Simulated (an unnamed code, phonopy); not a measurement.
Records of electronic-structure calculations.

```cif
data_ta
_symmetry_space_group_name_H-M 'Im-3m'
_symmetry_Int_Tables_number 229
_cell_length_a 3.2818
_cell_length_b 3.2818
_cell_length_c 3.2818
_cell_angle_alpha 90.000
_cell_angle_beta 90.000
_cell_angle_gamma 90.000
_cell_volume 35.34
loop_
_atom_site_label
_atom_site_type_symbol
_atom_site_symmetry_multiplicity
_atom_site_Wyckoff_symbol
_atom_site_fract_x
_atom_site_fract_y
_atom_site_fract_z
_atom_site_occupancy
Ta1 Ta 2 a 0.00000 0.00000 0.00000 1
_calc_subject 'Grüneisen parameters and expansion of Ta (Im-3m)'
_calc_method 'DFT PBEsol, scalar-relativistic, plane waves, PAW; PAW set soft_1'
_calc_program 'unnamed code and phonopy 4.10.0'
_calc_settings_of_one_run 'cutoff 420 eV, 20×20×20 k-mesh, Methfessel-Paxton occupations, smearing width 0.2 eV, search for lower states off, 4×4×4 q-mesh, PAW set soft 1'
_calc_cost '14 runs, 7.3 min in all on 8 threads of Arm Neoverse V1, shared host (the runs of this entry)'
_calc_notes 'The program’s warnings: eigensolver not converged. The fit leaves out the electrons’ free energy, which adds to C_P and to the expansion of a metal at high temperature.'
_calc_volume_expansion_coefficient_at_300_k '20.18 1e-6/K'
_calc_isothermal_bulk_modulus_at_300_k '202.4 GPa'
_calc_c_p_at_300_k '24.58 J/mol-atom/K'
_calc_grueneisen_parameter_at_300_k '1.8'
_calc_mean_mode_grueneisen_parameter_at_300_k '1.78'
```

[Logs are printed without paths, hosts, clocks, repeated set-up lines and the standing remarks that a program may print on its own settings, such as how far it seeks lower states.]

[Hosts, paths, dates, database ids (printed as entryN), source tags and the programs' standing remarks are cut or masked in the printed files.]

[A step with changed settings may run another functional than the one named; its input shows which.]
